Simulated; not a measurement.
**The antisite Al_N in AlN (F-43m) at charge 0**

One charge state (0) of a antisite in AlN (F-43m), run in a cell of 54 host atoms with 1 N taken out and 1 Al put in.

Calculated with an electronic-structure code; plane-wave PAW DFT, r2SCAN; relaxation and single points of a defect supercell.

### Step 1. Set-up

The cell holds 54 atoms: 28 Al and 26 N. Cell: a = 9.270 Å, b = 9.270 Å, c = 9.270 Å, α = 60.0°, β = 60.0°, γ = 60.0°. It derives from AlN (space group F-43m). Nearest the centre at fractional (0.417, 0.417, 0.417): Al28 at 0.00 Å, Al27 at 1.89 Å, Al45 at 1.89 Å, Al33 at 1.89 Å, Al29 at 1.89 Å, N40 at 3.09 Å, N44 at 3.09 Å, N34 at 3.09 Å.

Structure file:

```xyz
54
Lattice="0.0000 6.5546 6.5546 6.5546 0.0000 6.5546 6.5546 6.5546 0.0000" Properties=species:S:1:pos:R:3 pbc="T T T"
Al    0.0000    0.0000    0.0000
N     1.0924    1.0924    1.0924
Al    2.1849    2.1849    0.0000
N     3.2773    3.2773    1.0924
Al    4.3698    4.3698    0.0000
N     5.4622    5.4622    1.0924
Al    2.1849    0.0000    2.1849
N     3.2773    1.0924    3.2773
Al    4.3698    2.1849    2.1849
N     5.4622    3.2773    3.2773
Al    6.5546    4.3698    2.1849
N     7.6471    5.4622    3.2773
Al    4.3698    0.0000    4.3698
N     5.4622    1.0924    5.4622
Al    6.5546    2.1849    4.3698
N     7.6471    3.2773    5.4622
Al    8.7395    4.3698    4.3698
N     9.8320    5.4622    5.4622
Al    0.0000    2.1849    2.1849
N     1.0924    3.2773    3.2773
Al    2.1849    4.3698    2.1849
N     3.2773    5.4622    3.2773
Al    4.3698    6.5546    2.1849
N     5.4622    7.6471    3.2773
Al    2.1849    2.1849    4.3698
N     3.2773    3.2773    5.4622
Al    4.3698    4.3698    4.3698
Al    5.4622    5.4622    5.4622
Al    6.5546    6.5546    4.3698
N     7.6471    7.6471    5.4622
Al    4.3698    2.1849    6.5546
N     5.4622    3.2773    7.6471
Al    6.5546    4.3698    6.5546
N     7.6471    5.4622    7.6471
Al    8.7395    6.5546    6.5546
N     9.8320    7.6471    7.6471
Al    0.0000    4.3698    4.3698
N     1.0924    5.4622    5.4622
Al    2.1849    6.5546    4.3698
N     3.2773    7.6471    5.4622
Al    4.3698    8.7395    4.3698
N     5.4622    9.8320    5.4622
Al    2.1849    4.3698    6.5546
N     3.2773    5.4622    7.6471
Al    4.3698    6.5546    6.5546
N     5.4622    7.6471    7.6471
Al    6.5546    8.7395    6.5546
N     7.6471    9.8320    7.6471
Al    4.3698    4.3698    8.7395
N     5.4622    5.4622    9.8320
Al    6.5546    6.5546    8.7395
N     7.6471    7.6471    9.8320
Al    8.7395    8.7395    8.7395
N     9.8320    9.8320    9.8320
```

Screening for the image-charge correction: ε∞ = 4.64, ε0 = 8.52, computed on the host (DFPT, PBEsol, on the r2SCAN cell), and a cell off the functional's own equilibrium shifts the ionic part.

The cell's shortest repeat is 9.3 Å.

The total moment is held at 2 μB.

### Step 2. Relaxing the atoms, r2SCAN

Random displacements of about 0.05 Å break the site symmetry at the start, so that the relaxation can reach a distorted minimum if there is one. Forces are taken at one point at (¼, ¼, ¼). The moment is locked at 2 μB to get this spin state; other moments, where tried, are runs of their own.

Contents of q0_M2.relax/input.yaml:

```yaml
crystal:
  lattice:
    - [0.0, 2.18487925, 2.18487925]
    - [2.18487925, 0.0, 2.18487925]
    - [2.18487925, 2.18487925, 0.0]
  atoms:
    - { symbol: Al, position: [0.0, 0.0, 0.0] }
    - { symbol: "N", position: [0.25, 0.25, 0.25] }
  supercell: [3, 3, 3]
  defects: [{ substitution: { at: 27, symbol: Al } }]
basis:
  ecutwfc: 500
  xc_grid: 2
hamiltonian:
  xc: r2scan
kpoints:
  mp_grid: { grid: [1, 1, 1], shift: [0.25, 0.25, 0.25] }
magnetization:
  spin_polarized: true
  initial_magnetization: 2
  spin_locking: { lock_magnetization: hard }
scf:
  occupations: { method: fixed }
  max_iter: 80
output:
  forces: true
  charged_corrections: { epsilon: 4.64, static_epsilon: 8.52 }
relax:
  f_tol: 0.02
  max_steps: 80
  random_displacement: { amplitude: 0.05, seed: 9927 }
checkpoint:
  write: "../q0_M2.relax.run"
  compress: false
  write_wavefunctions: true
  write_every: 100000
```

On the command line:

```sh
> dft run input.yaml --threads 4 --pin off --max-ram 7536MiB --backend cpu --events-out ev --progress --plain --runs-dir out
```

Numbers of over 12 decimals in the logs are rounded to 6 here.

The program printed:

```text
[... repeated set-up lines and file paths are left out, and long positions are rounded to six places ...]
Warning: This run holds its total moment fixed (magnetization.spin_locking.lock_magnetization: hard) and mixes its density by anderson or broyden (scf.mixing.algorithm, typed or taken by auto). [...]
Engine: dft, aarch64-unknown-linux-gnu
Pseudopotentials: kind: paw
Pseudopotential: Al, paw, valence charge 3, recommended cutoff 500 eV (meta_gga), Al.paw
Pseudopotential: N, paw, valence charge 5, recommended cutoff 500 eV (meta_gga), N.paw
Functional definition: r2SCAN
  parameter k0 = 0.174
  parameter k1 = 0.065
  parameter a1 = 4.9479
  exchange = r2scan_x(k0 = k0, k1 = k1, a1 = a1)
  correlation = r2scan_c
Crystal: 54 atoms, lattice volume = 563.217 Å³
Basis set: ecut = 500 eV, 14331 PW (Γ), exchange–correlation on 144×144×144 points (8 copies of the dense FFT grid, shifted against one another)
Bands: 162, of which v1, the nominal top of the filled ones, is band 107 counted from 1 (106 counted from 0)
Symmetry: 1 space group operations
k-points: 1
Non-local potential: Al, projectors of the file, l = 0: 2, l = 1: 2, l = 2: 1
Non-local potential: N, projectors of the file, l = 0: 2, l = 1: 2, l = 2: 1
PAW form: soft (Blöchl's): semilocal exchange-correlation on the pseudo side does not see the compensation charge
PAW frozen core: Al, regenerated for the run's functional (the file was generated under x = pbe(κ = 0.804, μ = 0.219515), c = pbe(β = 0.066725))
PAW frozen core: N, regenerated for the run's functional (the file was generated under x = pbe(κ = 0.804, μ = 0.219515), c = pbe(β = 0.066725))
PAW one-centre angular grid: Al, 302 points (default); XC on 160 Gauss nodes
PAW one-centre angular grid: N, 302 points (default); XC on 160 Gauss nodes
Initial density: superposition of atomic densities (chi_scale 0.1, normalization cell, long waves kept (reshape's long-wave potential 0.30 eV rms))
Starting moments: Σ|m| = 2 μB on 54 of 54 sites
Initial wavefunctions: pseudopotential atomic-orbital guess
Functional: x = r2scan, c = r2scan; τ floored in thin density (d = 2e-4 eV/Å³)
SCF iter   1: F=—  HF=-25224.827682 eV  |F-HF|=—  |Δ(HF+E_count)|=         —  Δρ=6.59e-2 (↑6.59e-2 ↓6.49e-2)  dr2=1.21e2  dr2_τ=3.63e0  dr2_m=2.42e-1  M=2.000 μB ∫|m|=2.017 μB  β_m=1.20  ethr=3.10e-3  ⟨swp⟩=5.0  Hψ=1078  notcnv=0  defer=104
preconditioner: auto → Resta (q_TF=auto, 2.322 Å⁻¹)  ε∞=3.4  [insulator: Δε(μ)=0.153 eV  Ē_g=14.785 eV  n_scr=112 (ndim 8)  ℏωp=22.9 eV  f_vac=0.000  ε∞_Penn≈3.4]
spin=Collinear: Resta preconditioning applied to the charge; magnetization (m = ρ↑ − ρ↓) channel mixes plain (no charge-response kernel on spin).
SCF iter   2: F=—  HF=-25202.350976 eV  |F-HF|=—  |Δ(HF+E_count)|=    2.25e1  Δρ=3.48e-2 (↑3.48e-2 ↓3.46e-2)  dr2=3.57e1  dr2_τ=2.84e-1  dr2_m=6.39e-3  M=2.000 μB ∫|m|=2.223 μB  β_m=1.20  ethr=3.10e-3  ⟨swp⟩=3.0  Hψ=566  notcnv=0  defer=106  κ⁻¹=1.0e0(r=1)
SCF iter   3: F=—  HF=-25197.874088 eV  |F-HF|=—  |Δ(HF+E_count)|=    4.48e0  Δρ=1.75e-2 (↑1.74e-2 ↓1.75e-2)  dr2=4.94e0  dr2_τ=4.63e-2  dr2_m=2.93e-3  M=2.000 μB ∫|m|=2.290 μB  β_m=1.20  ethr=3.10e-3  ⟨swp⟩=3.0  Hψ=449  notcnv=0  defer=106  κ⁻¹=6.9e-2(r=2)
SCF iter   4: F=—  HF=-25198.308829 eV  |F-HF|=—  |Δ(HF+E_count)|=   4.35e-1  Δρ=1.14e-2 (↑1.13e-2 ↓1.14e-2)  dr2=1.58e0  dr2_τ=2.22e-2  dr2_m=8.51e-4  M=2.000 μB ∫|m|=2.252 μB  β_m=1.20  ethr=2.31e-3  ⟨swp⟩=2.0  Hψ=347  notcnv=0  defer=106  κ⁻¹=8.6e-3(r=3)
SCF iter   5: F=—  HF=-25198.461506 eV  |F-HF|=—  |Δ(HF+E_count)|=   1.53e-1  Δρ=2.05e-3 (↑2.02e-3 ↓2.05e-3)  dr2=8.15e-2  dr2_τ=1.07e-3  dr2_m=7.25e-4  M=2.000 μB ∫|m|=2.200 μB  β_m=1.20  ethr=7.40e-4  ⟨swp⟩=2.5  Hψ=392  notcnv=0  defer=106  κ⁻¹=2.4e-4(r=4)
SCF iter   6: F=—  HF=-25198.465839 eV  |F-HF|=—  |Δ(HF+E_count)|=   4.33e-3  Δρ=9.01e-4 (↑8.90e-4 ↓9.01e-4)  dr2=1.58e-2  dr2_τ=1.57e-4  dr2_m=4.42e-4  M=2.000 μB ∫|m|=2.211 μB  β_m=1.20  ethr=3.81e-5  ⟨swp⟩=2.5  Hψ=508  notcnv=0  defer=106  κ⁻¹=1.7e-4(r=5)
SCF iter   7: F=—  HF=-25198.469559 eV  |F-HF|=—  |Δ(HF+E_count)|=   3.72e-3  Δρ=4.07e-4 (↑3.83e-4 ↓4.07e-4)  dr2=2.12e-3  dr2_τ=2.48e-5  dr2_m=2.39e-5  M=2.000 μB ∫|m|=2.210 μB  β_m=1.20  ethr=7.36e-6  ⟨swp⟩=3.0  Hψ=393  notcnv=0  defer=106  κ⁻¹=1.3e-5(r=6)
SCF iter   8: F=—  HF=-25198.469765 eV  |F-HF|=—  |Δ(HF+E_count)|=   2.06e-4  Δρ=2.48e-4 (↑2.37e-4 ↓2.48e-4)  dr2=9.22e-4  dr2_τ=1.13e-5  dr2_m=4.46e-6  M=2.000 μB ∫|m|=2.207 μB  β_m=1.20  ethr=9.90e-7  ⟨swp⟩=2.0  Hψ=390  notcnv=0  defer=106  κ⁻¹=3.8e-6(r=7)
SCF iter   9: F=—  HF=-25198.469988 eV  |F-HF|=—  |Δ(HF+E_count)|=   2.23e-4  Δρ=7.63e-5 (↑7.46e-5 ↓7.63e-5)  dr2=1.47e-4  dr2_τ=1.00e-6  dr2_m=1.31e-6  M=2.000 μB ∫|m|=2.205 μB  β_m=1.20  ethr=4.31e-7  ⟨swp⟩=2.0  Hψ=390  notcnv=0  defer=106  κ⁻¹=6.0e-7(r=8)
SCF iter  10: F=—  HF=-25198.469984 eV  |F-HF|=—  |Δ(HF+E_count)|=   3.99e-6  Δρ=3.86e-5 (↑3.86e-5 ↓3.51e-5)  dr2=2.69e-5  dr2_τ=2.22e-7  dr2_m=6.02e-7  M=2.000 μB ∫|m|=2.206 μB  β_m=1.20  ethr=6.88e-8  ⟨swp⟩=2.0  Hψ=386  notcnv=0  defer=106  κ⁻¹=8.1e-7(r=8)
SCF iter  11: F=—  HF=-25198.469985 eV  |F-HF|=—  |Δ(HF+E_count)|=   1.23e-6  Δρ=2.30e-5 (↑1.83e-5 ↓2.30e-5)  dr2=8.10e-6  dr2_τ=6.49e-8  dr2_m=4.00e-7  M=2.000 μB ∫|m|=2.206 μB  β_m=1.20  ethr=4.67e-9  ⟨swp⟩=4.0  Hψ=842  notcnv=0  κ⁻¹=1.7e-6(r=8)
SCF iter  12: F=—  HF=-25198.469988 eV  |F-HF|=—  |Δ(HF+E_count)|=   2.41e-6  Δρ=1.95e-5 (↑1.16e-5 ↓1.95e-5)  dr2=5.96e-6  dr2_τ=2.39e-8  dr2_m=2.23e-7  M=2.000 μB ∫|m|=2.206 μB  β_m=1.20  ethr=3.79e-9  ⟨swp⟩=4.0  Hψ=791  notcnv=0  κ⁻¹=3.8e-7(r=8)
SCF iter  13: F=-25198.469989 eV  HF=-25198.469989 eV  |F-HF|=7.43e-7  |Δ(HF+E_count)|=   1.48e-6  Δρ=1.45e-5 (↑9.28e-6 ↓1.45e-5)  dr2=3.56e-6  dr2_τ=1.56e-8  dr2_m=8.81e-8  M=2.000 μB ∫|m|=2.206 μB  ethr=2.79e-9  ⟨swp⟩=4.0  Hψ=712  notcnv=0
SCF 1 converged in 13 iterations: F = -25198.469989 eV  dr2 = 3.56e-6
  greatest PAW one-centre occupation: 0.798 electrons in one spin orbital (limit 2), on the N atom at site 15 (counted from 0), in its partial waves of l = 0
relax step   1: F+E_penalty+E_count = -25198.46998852 eV  Δ(F+E_penalty+E_count) = +0.000e0 eV  max|allowed force component| = 9.094e0 eV/Å  Δτ_max = 0.0000 Å  (13 SCF iters, dr2 threshold 1.00e-5 eV, accepted)
[... the SCF cycles and remarks between the steps are left out from here to the last step ...]
relax step   2: F+E_penalty+E_count = -25205.74274213 eV  Δ(F+E_penalty+E_count) = -7.273e0 eV  max|allowed force component| = 3.760e0 eV/Å  Δτ_max = 0.1985 Å  (7 SCF iters, dr2 threshold 1.00e-4 eV, accepted)
[...]
relax step   6: F+E_penalty+E_count = -25208.09557414 eV  Δ(F+E_penalty+E_count) = +5.369e-3 eV  max|allowed force component| = 1.365e-1 eV/Å  Δτ_max = 0.0315 Å  (9 SCF iters, rejected (line search))
SCF iter   1: F=—  HF=-25208.101966 eV  |F-HF|=—  |Δ(HF+E_count)|=         —  Δρ=4.79e-4 (↑4.79e-4 ↓4.43e-4)  dr2=4.20e-3  dr2_τ=2.60e-3  dr2_m=9.08e-5  M=2.000 μB ∫|m|=2.207 μB  β_m=1.20  ethr=1.88e-5  ⟨swp⟩=5.0  Hψ=648  notcnv=0  defer=105
SCF iter   2: F=—  HF=-25208.102193 eV  |F-HF|=—  |Δ(HF+E_count)|=   2.27e-4  Δρ=3.29e-4 (↑3.21e-4 ↓3.29e-4)  dr2=2.24e-3  dr2_τ=9.17e-6  dr2_m=3.57e-6  M=2.000 μB ∫|m|=2.206 μB  β_m=1.20  ethr=1.96e-6  ⟨swp⟩=2.0  Hψ=503  notcnv=0  defer=105  κ⁻¹=1.0e0(r=1)
SCF iter   3: F=—  HF=-25208.102005 eV  |F-HF|=—  |Δ(HF+E_count)|=   1.88e-4  Δρ=1.80e-4 (↑1.77e-4 ↓1.80e-4)  dr2=6.57e-4  dr2_τ=2.93e-6  dr2_m=1.16e-6  M=2.000 μB ∫|m|=2.205 μB  β_m=1.20  ethr=1.05e-6  ⟨swp⟩=2.0  Hψ=387  notcnv=0  defer=100  κ⁻¹=1.6e-1(r=2)
SCF iter   4: F=—  HF=-25208.102003 eV  |F-HF|=—  |Δ(HF+E_count)|=   2.20e-6  Δρ=7.03e-5 (↑6.69e-5 ↓7.03e-5)  dr2=9.27e-5  dr2_τ=6.40e-7  dr2_m=4.47e-7  M=2.000 μB ∫|m|=2.205 μB  β_m=1.20  ethr=3.07e-7  ⟨swp⟩=2.0  Hψ=387  notcnv=0  defer=100  κ⁻¹=1.0e-2(r=3)
SCF iter   5: F=—  HF=-25208.101795 eV  |F-HF|=—  |Δ(HF+E_count)|=   2.08e-4  Δρ=2.73e-5 (↑2.73e-5 ↓2.67e-5)  dr2=1.36e-5  dr2_τ=7.88e-8  dr2_m=1.82e-7  M=2.000 μB ∫|m|=2.206 μB  β_m=1.20  ethr=4.33e-8  ⟨swp⟩=2.0  Hψ=386  notcnv=0  defer=100  κ⁻¹=1.5e-3(r=4)
SCF iter   6: F=—  HF=-25208.101797 eV  |F-HF|=—  |Δ(HF+E_count)|=   1.19e-6  Δρ=1.31e-5 (↑1.31e-5 ↓1.30e-5)  dr2=2.87e-6  dr2_τ=2.43e-8  dr2_m=6.67e-8  M=2.000 μB ∫|m|=2.205 μB  β_m=1.20  ethr=6.35e-9  ⟨swp⟩=2.0  Hψ=385  notcnv=0  defer=100  κ⁻¹=7.8e-4(r=5)
SCF iter   7: F=—  HF=-25208.101797 eV  |F-HF|=—  |Δ(HF+E_count)|=   7.00e-7  Δρ=4.74e-6 (↑4.64e-6 ↓4.74e-6)  dr2=3.85e-7  dr2_τ=3.50e-9  dr2_m=4.96e-9  M=2.000 μB ∫|m|=2.205 μB  β_m=1.20  ethr=1.34e-9  ⟨swp⟩=2.0  Hψ=386  notcnv=0  defer=100  κ⁻¹=5.5e-5(r=6)
SCF iter   8: F=—  HF=-25208.101797 eV  |F-HF|=—  |Δ(HF+E_count)|=   1.76e-7  Δρ=2.37e-6 (↑2.37e-6 ↓2.36e-6)  dr2=1.06e-7  dr2_τ=7.61e-10  dr2_m=5.47e-10  M=2.000 μB ∫|m|=2.205 μB  β_m=1.20  ethr=4.67e-11  ⟨swp⟩=4.0  Hψ=765  notcnv=0  κ⁻¹=9.8e-6(r=7)
SCF iter   9: F=-25208.101798 eV  HF=-25208.101798 eV  |F-HF|=6.94e-9  |Δ(HF+E_count)|=   5.28e-8  Δρ=7.85e-7 (↑7.76e-7 ↓7.85e-7)  dr2=9.98e-9  dr2_τ=1.21e-10  dr2_m=3.15e-10  M=2.000 μB ∫|m|=2.205 μB  ethr=4.67e-11  ⟨swp⟩=3.5  Hψ=709  notcnv=0
SCF 7 converged in 9 iterations: F = -25208.101798 eV  dr2 = 9.98e-9
relax step   7: F+E_penalty+E_count = -25208.10179751 eV  Δ(F+E_penalty+E_count) = -8.545e-4 eV  max|allowed force component| = 1.621e-2 eV/Å  Δτ_max = 0.0085 Å  (9 SCF iters, accepted)
NSCF: frozen V_eff on 1 k-points
the band table was solved once a step of the walk had ended and its energy, with any forces and stress, was formed, with the checks that follow a solve (1936 applications of the Hamiltonian). They found nothing against the state; [...]
iter 1 solved again at ethr=4.66e-12 eV; its pass at ethr=3.10e-3 eV (dr2=9.96e-9 eV) is discarded
SCF iter   1: F=—  HF=-25208.101798 eV  |F-HF|=—  |Δ(HF+E_count)|=         —  Δρ=7.86e-7 (↑7.76e-7 ↓7.86e-7)  dr2=9.98e-9  dr2_τ=1.21e-10  dr2_m=3.14e-10  M=2.000 μB ∫|m|=2.205 μB  β_m=1.20  ethr=4.66e-12  ⟨swp⟩=1.0  Hψ=906  notcnv=0
SCF iter   2: F=-25208.101798 eV  HF=-25208.101798 eV  |F-HF|=3.82e-9  |Δ(HF+E_count)|=   4.90e-9  Δρ=5.51e-7 (↑5.51e-7 ↓5.51e-7)  dr2=5.45e-9  dr2_τ=3.34e-11  dr2_m=3.47e-11  M=2.000 μB ∫|m|=2.205 μB  ethr=4.66e-12  ⟨swp⟩=3.0  Hψ=549  notcnv=0
SCF 8 converged in 2 iterations: F = -25208.101798 eV  dr2 = 5.45e-9
NSCF: frozen V_eff on 1 k-points
the band table was solved once a step of the walk had ended and its energy, with any forces and stress, was formed, with the checks that follow a solve (1268 applications of the Hamiltonian). They found nothing against the state; [...]
SCF converged after 2 iterations
Stability not checked: this state was not tested for a lower state beside it, because the mixer in use, unlike msr1, does not test its closes by its own steps (another_mixer; see scf.mixing.algorithm and scf.lower_state_search)
Magnetization: 2.0000 μB (108.0000 up, 106.0000 down)
Absolute magnetization: 2.2196 μB (∫|ρ↑−ρ↓|, with the PAW one-centre terms)
Spin contamination: 0.0162 ħ² per cell (⟨S²⟩ above its minimum at these occupations)
Per-site moments (μB) at R_I (Å): [(6.748426867163829e-6, 0.779584), (-0.00226802, 0.778360), (0.00183238, 0.760735), [... 51 left out ...]
Free energy (F): -25208.101798 eV
Harris-Foulkes:  -25208.101798 eV  (|F-HF|=3.82e-9)
Internal energy: -25208.101798 eV  (E = F + TS)
E sigma→0 (E₀):  -25208.101798 eV
Fermi energy:    9.966291 (↑ 9.713890, ↓ 9.966291) eV
--- Per-component energies (eV) ---
  E_band       = 352.565980
  E_kinetic    = 4259.113624
  E_local      = -5989.433723  (includes V_loc(G=0)·N_el)
  E_nonlocal   = 1441.657358
  E_hartree    = 2134.283845
  E_xc         = -2652.194152
  E_vxc        = -3171.159690  (∫ρ·V_xc dr)
  E_paw        = -16616.927595  (= ΣΔE_a)
  E_vpaw       = -625.163580  (= ΣTr[D̂ρ^β])
  E_aug_tail   = 0.000442  (compensation charges beyond the density's cutoff)
  E_vtau       = 168.983643  (kinetic-family band-sum trace: ∫τ·v_τ [+ j·A + Jᵃ·Aᵃ] dr)
  E_ewald      = -7782.149892
  E_core_change = -2.451705  (= ΣΔE_core)
  E_smearing   = -0.000000  (= −TS)
  E_closure    = 0.000000  (closes the sum)
  Σ components = -25208.101798   (vs F -25208.101798, Δ=0.00e0)
--- Forces (eV/Å), atoms counted from 1 ---
  atom   1  Al     0.00354026     0.00211882     0.00354389
  atom   2  N     -0.00330454     0.00382390     0.00059813
  [... 7 atoms left out ...]
  atom  10  N     -0.00057072     0.00409135     0.00302424
  [... 11 atoms left out ...]
  atom  22  N      0.00247420    -0.00239153     0.00718125
  [... 4 atoms left out ...]
  atom  27  Al     0.00273986    -0.01072774    -0.01500701
  atom  28  Al     0.00265240     0.01375218     0.00998778
  atom  29  Al    -0.01060964    -0.00181455    -0.01037959
  atom  30  N     -0.00248347    -0.00766835    -0.00201705
  [... 1 atom left out ...]
  atom  32  N     -0.00317735     0.00018725    -0.00028503
  atom  33  Al     0.00032576    -0.00810018     0.00797658
  atom  34  N     -0.00050655     0.00047419    -0.00278018
  [... 10 atoms left out ...]
  atom  45  Al     0.01364360     0.00467608     0.00203544
  [... 9 atoms left out ...]
  max |Σ_I F_I| component: 6.45e-2 eV/Å
--- Band table (eV) ---
  k-point 0 ↑: bands = ["-8.9074", "-8.1760", "-7.8278", "-7.8271", [... 154 left out ...] "18.4593", "18.6594", "18.6602", "18.6673"]
  k-point 0 ↓: bands = ["-8.8768", "-8.1406", "-7.7763", "-7.7751", [... 154 left out ...] "18.5340", "18.7027", "18.7280", "18.7287"]
--- Relaxed structure (7 steps of the walk, 6 accepted, 0 SCFs on fresh bases) ---
  F+E_penalty+E_count = -25208.10179751 eV   max|allowed force component| = 1.621e-2 eV/Å
  atoms:
    - { symbol: Al, position: [-5.335374580452915e-5, -0.000689, -0.000768] }
    - { symbol: N, position: [0.083627, 0.083155, 0.083103] }
    [... 7 atoms left out ...]
    - { symbol: N, position: [0.072210, 0.416360, 0.416296] }
    [... 11 atoms left out ...]
    - { symbol: N, position: [0.417119, 0.071236, 0.416453] }
    [... 4 atoms left out ...]
    - { symbol: Al, position: [0.316581, 0.315399, 0.315314] }
    - { symbol: Al, position: [0.412336, 0.412023, 0.412557] }
    - { symbol: Al, position: [0.322463, 0.322087, 0.709154] }
    - { symbol: N, position: [0.419009, 0.418244, 0.758042] }
    [... 1 atom left out ...]
    - { symbol: N, position: [0.418031, 0.755856, 0.077400] }
    - { symbol: Al, position: [0.322465, 0.708729, 0.322086] }
    - { symbol: N, position: [0.418951, 0.757908, 0.418108] }
    [... 10 atoms left out ...]
    - { symbol: Al, position: [0.709344, 0.321740, 0.321730] }
    [... 9 atoms left out ...]
```

Elapsed: 2.3 min, on 4 threads of Arm Neoverse V1, shared host; peak memory 1.8 GiB; 8.8 min of CPU time.

Step by step:

```
step  energy less that of the first step (eV)  largest force component (eV/Å)
   1                                   0.0000                          9.0942
   2                                  -7.2728                          3.7603
   3                                  -9.5632                          0.5536
   4                                  -9.6262                          0.1376
   5                                  -9.6310                          0.0674
   6                                  -9.6256                          0.1365
   7                                  -9.6318                          0.0162
```

Relaxation step 6 was tried and not accepted.

The atoms that moved most (Å, from the sites as typed, ahead of the random displacement, the mean shift of all atoms taken out):

```
atom      dx      dy      dz  length
Al27  -0.234  -0.231  -0.231   0.402
Al29   0.206   0.204  -0.148   0.326
Al33   0.203  -0.148   0.201   0.322
Al45  -0.151   0.201   0.201   0.321
 N22  -0.079  -0.001  -0.080   0.112
 N26  -0.078  -0.079  -0.001   0.111
 N10  -0.003  -0.078  -0.078   0.111
Al28  -0.056  -0.058  -0.062   0.102
```

The largest force component ends at 0.0162 eV/Å, within the tolerance of 0.02 eV/Å. The energy fell by 9.63 eV, counted from the randomly displaced start.

Neighbours of Al28 at the end:

```
atom  distance (Å)
Al27         2.192
Al29         2.249
Al33         2.250
Al45         2.252
 N10         3.116
 N22         3.119
 N26         3.121
 N12         3.144
 N24         3.144
 N16         3.146
 N40         3.148
 N32         3.149
 N44         3.150
```

(Continued in part 2 of 2.)

[Logs are printed without paths, hosts, clocks, repeated set-up lines and the standing remarks that a program may print on its own settings, such as how far it seeks lower states.]

[Hosts, paths, dates, database ids (printed as entryN), source tags and the programs' standing remarks are cut or masked in the printed files.]

[A defect's name tells the site on which it was built; relaxed atoms can leave that site.]

[For some hosts the program warned that the k-mesh of the response run may be too coarse for force constants and the static dielectric constant; such warnings are not shown here.]
